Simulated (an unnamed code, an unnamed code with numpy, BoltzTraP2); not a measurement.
# How the level of theory moves the band edges of ZnS, part 2 of 2

Aim: how much do the gap and the masses of ZnS depend on the level of theory, and what does each level cost?

unnamed code; DFT PBEsol, scalar-relativistic, plane waves, PAW (the session's first sound run).

So far, gap on the ground-state mesh (eV): step 2 (run at the given cell, PBEsol) 1.97; step 7 (curvature at the band edges, BLYP) 2.09; step 8 (self-consistent run, r2SCAN) 2.66; step 9 (curvature at the band edges, r2SCAN) 2.66; step 10 (self-consistent run, PBE) 2.11.

The database entry behind the starting cell differs from later determinations by our own check (about 0.1 % short), so it need not match the best structure at ambient conditions.

## Step 11: Curvature at the band edges, PBE

The geometry of step 9 again, with the functional and the cutoff changed.

Input file input.yaml:

```yaml
crystal:
  lattice:
    - [0.0, 2.702, 2.702]
    - [2.702, 0.0, 2.702]
    - [2.702, 2.702, 0.0]
  atoms:
    - { symbol: Zn, position: [0.75, 0.75, 0.75] }
    - { symbol: S, position: [0.0, 0.0, 0.0] }
kpoints:
  mp_grid: { grid: [10, 10, 10] }
hamiltonian:
  xc: pbe
scf:
  occupations: { method: gaussian, width: 0.01 }
  n_extra_bands: 8
output:
  eigenvalues: true
  eigenstates:
    kpoints:
      - [0.0, 0.0, 0.0]
      - [0.0, 0.003440293, 0.003440293]
      - [0.003440293, 0.0, 0.003440293]
      - [0.003440293, 0.003440293, 0.0]
      - [0.002432655, 0.002432655, 0.004865309]
      - [-0.002432655, 0.002432655, 0.0]
      - [0.002432655, 0.004865309, 0.002432655]
      - [-0.002432655, 0.0, 0.002432655]
      [... 98 more points cut here ...]
checkpoint:
  read: start.run
  write: ck
  compress: false
  write_wavefunctions: false
  write_every: 100000
```

The run is started by

```
> dft run input.yaml --threads 4 --pin off --max-ram 9216MiB --backend cpu --events-out ev --progress --plain --runs-dir out
```

The job ended after 1.4 s (4 threads of Intel Xeon Platinum 8375C at 2.90GHz (Ice Lake), shared host; peak memory 0.39 GiB).

Numbers from this step:

```yaml
gap: 2.109 eV
least_direct_gap_at_the_extrema: 2.109 eV
```

Principal masses from central differences at 0.008 and 0.03 1/Å; none where several bands meet, where no mass tensor could be fitted or where the gap at the point is too small for a parabola. Band extrema:

| band | point | k1 | k2 | k3 | valleys in the zone | degeneracy | E - E_VBM (eV) | direct gap there (eV) | m1 (m_e) | m2 (m_e) | m3 (m_e) | DOS mass of one valley (m_e) | conductivity mass (m_e) | non-parabolicity (1/eV) |
| --- | --- | --- | --- | --- | --- | --- | --- | --- | --- | --- | --- | --- | --- | --- |
| conduction | Γ | 0 | 0 | 0 | 1 | 1 | 2.109 | 2.109 | 0.171 | 0.171 | 0.171 | 0.171 | 0.171 | - |
| valence | Γ | 0 | 0 | 0 | 1 | 3 | 0 | 2.109 | - | - | - | - | - | - |

The gap goes from 1.97 eV at the first level to 2.11 eV.

## Step 12: Ground state, LDA

The same cell under LDA, so that only the level of theory changes.

This step: DFT LDA, scalar-relativistic, plane waves, PAW (unnamed code).

input.yaml, the sections that differ from step 11:

```yaml
hamiltonian:
  xc: lda
scf:
  occupations: { method: gaussian, width: 0.01 }
output:
  forces: true
  stress: true
  eigenvalues: true
  populations: true
# crystal, kpoints: as in step 11
# checkpoint: removed
```

Elapsed: 0.79 s, on 4 threads; peak memory 0.4 GiB.

Numbers from this step:

* free energy: -4117.4048 eV
* pressure: -4.553 GPa
* energy per atom: -2058.7024 eV
* gap on the ground-state mesh: 1.858 eV
* direct gap on the ground-state mesh: 1.858 eV

Against step 10 (now LDA), the gap on the ground-state mesh goes from 2.11 to 1.86 eV.

## Step 13: Curvature at the band edges, LDA

The geometry of step 11 again, with the functional changed.

input.yaml, the sections that differ from step 12:

```yaml
scf:
  occupations: { method: gaussian, width: 0.01 }
  n_extra_bands: 8
output:
  eigenvalues: true
  eigenstates:
    kpoints:
      - [0.0, 0.0, 0.0]
      - [0.0, 0.003440293, 0.003440293]
      - [0.003440293, 0.0, 0.003440293]
      - [0.003440293, 0.003440293, 0.0]
      - [0.002432655, 0.002432655, 0.004865309]
      - [-0.002432655, 0.002432655, 0.0]
      - [0.002432655, 0.004865309, 0.002432655]
      - [-0.002432655, 0.0, 0.002432655]
      [... 98 more points cut here ...]
checkpoint:
  read: start.run
  write: ck
  compress: false
  write_wavefunctions: false
  write_every: 100000
# crystal, kpoints, hamiltonian: as in step 12
```

Wall time 1.4 s (4 threads); peak memory 0.39 GiB.

This step gave:

```yaml
gap: 1.858 eV
least_direct_gap_at_the_extrema: 1.858 eV
```

Principal masses from central differences at 0.008 and 0.03 1/Å; none where several bands meet, where no mass tensor could be fitted or where the gap at the point is too small for a parabola. Band extrema:

| band | point | k1 | k2 | k3 | valleys in the zone | degeneracy | E - E_VBM (eV) | direct gap there (eV) | m1 (m_e) | m2 (m_e) | m3 (m_e) | DOS mass of one valley (m_e) | conductivity mass (m_e) | non-parabolicity (1/eV) |
| --- | --- | --- | --- | --- | --- | --- | --- | --- | --- | --- | --- | --- | --- | --- |
| conduction | Γ | 0 | 0 | 0 | 1 | 1 | 1.858 | 1.858 | 0.154 | 0.154 | 0.154 | 0.154 | 0.154 | - |
| valence | Γ | 0 | 0 | 0 | 1 | 3 | 0 | 1.858 | - | - | - | - | - | - |

The gap goes from 1.97 eV at the first level to 1.86 eV.

## Step 14: The levels side by side

This step: a comparison of the levels above (unnamed code with numpy post-processing).

Conductivity masses. Electrons: from the curvature at the edge. Holes: thermal values at 300 K, over all valleys and branches. CPU times add up the ground-state, band and mass runs of each level on shared hosts; where the first level's ground state is a relaxation, they do not compare like with like.

| level | gap (eV) | VBM | CBM | electron conductivity mass (mₑ) | hole conductivity mass (mₑ) | CPU (s) |
| --- | --- | --- | --- | --- | --- | --- |
| PBEsol, PAW | 1.972 | Γ | Γ | 0.162 | 0.742 | 20 |
| PBE, spin-orbit coupling, PAW | 2.089 | Γ | Γ | 0.171 | 0.873 | 80 |
| BLYP, PAW | 2.091 | Γ | Γ | 0.171 | 0.773 | 19 |
| r2SCAN, PAW | 2.665 | Γ | Γ | 0.192 | 0.769 | 25 |
| PBE, PAW | 2.109 | Γ | Γ | 0.171 | 0.758 | 18 |
| LDA, PAW | 1.858 | Γ | Γ | 0.154 | 0.735 | 17 |

## Step 15: Summary of results

```yaml
pbesol_paw: gap 1.97 eV, Γ to Γ, electron conductivity mass 0.162 mₑ
pbe_spin_orbit_coupling_paw: gap 2.09 eV, Γ to Γ, electron conductivity mass 0.171 mₑ
blyp_paw: gap 2.09 eV, Γ to Γ, electron conductivity mass 0.171 mₑ
r2scan_paw: gap 2.67 eV, Γ to Γ, electron conductivity mass 0.192 mₑ
pbe_paw: gap 2.11 eV, Γ to Γ, electron conductivity mass 0.171 mₑ
lda_paw: gap 1.86 eV, Γ to Γ, electron conductivity mass 0.154 mₑ
```

The electron mass follows the gap, from 0.15 to 0.19 mₑ, so it needs a level that gets the gap right. At the common cell the levels leave pressures from -4.6 to 5.4 GPa; each relaxed on its own would give another gap. Spin–orbit coupling changes the gap by -0.02 eV. Every level here is semilocal, and such functionals tend to give gaps that are too small, so their spread is no measure of the error. All levels share one cell, so the differences come from the level of theory, with the cutoffs and files that go with it.

Calculation against experiment:

| quantity | measured | PBEsol | PBE spin-orbit | BLYP | r2SCAN | PBE | LDA |
| --- | --- | --- | --- | --- | --- | --- | --- |
| band gap (direct gap) (eV) | 3.85 | 1.97 (-1.88 eV) | 2.09 (-1.76 eV) | 2.09 (-1.76 eV) | 2.67 (-1.19 eV) | 2.11 (-1.74 eV) | 1.86 (-1.99 eV) |

Cost of the run behind each value, in core time: PBEsol 6.3 s, PBE spin-orbit 29 s, BLYP 6.2 s, r2SCAN 8.5 s, PBE 5.7 s, LDA 5.4 s.

Measured values from arxiv:0911.5022 (2009).

How well it matches: For the band gap, of the levels listed nearest comes r2SCAN (-1.19 eV, a clear miss) and farthest LDA (-1.99 eV, a clear miss). Local and semilocal functionals usually give gaps below the measured ones. Zero-point and thermal motion shift the measured gap. No cell relaxation is part of this session.

[Launcher and loader lines and one remark on files are left out of these logs.]

[Logs are printed without paths, hosts, clocks, repeated set-up lines and the standing remarks that a program may print on its own settings, such as how far it seeks lower states.]

[Hosts, paths, dates, database ids (printed as entryN), source tags and the programs' standing remarks are cut or masked in the printed files.]
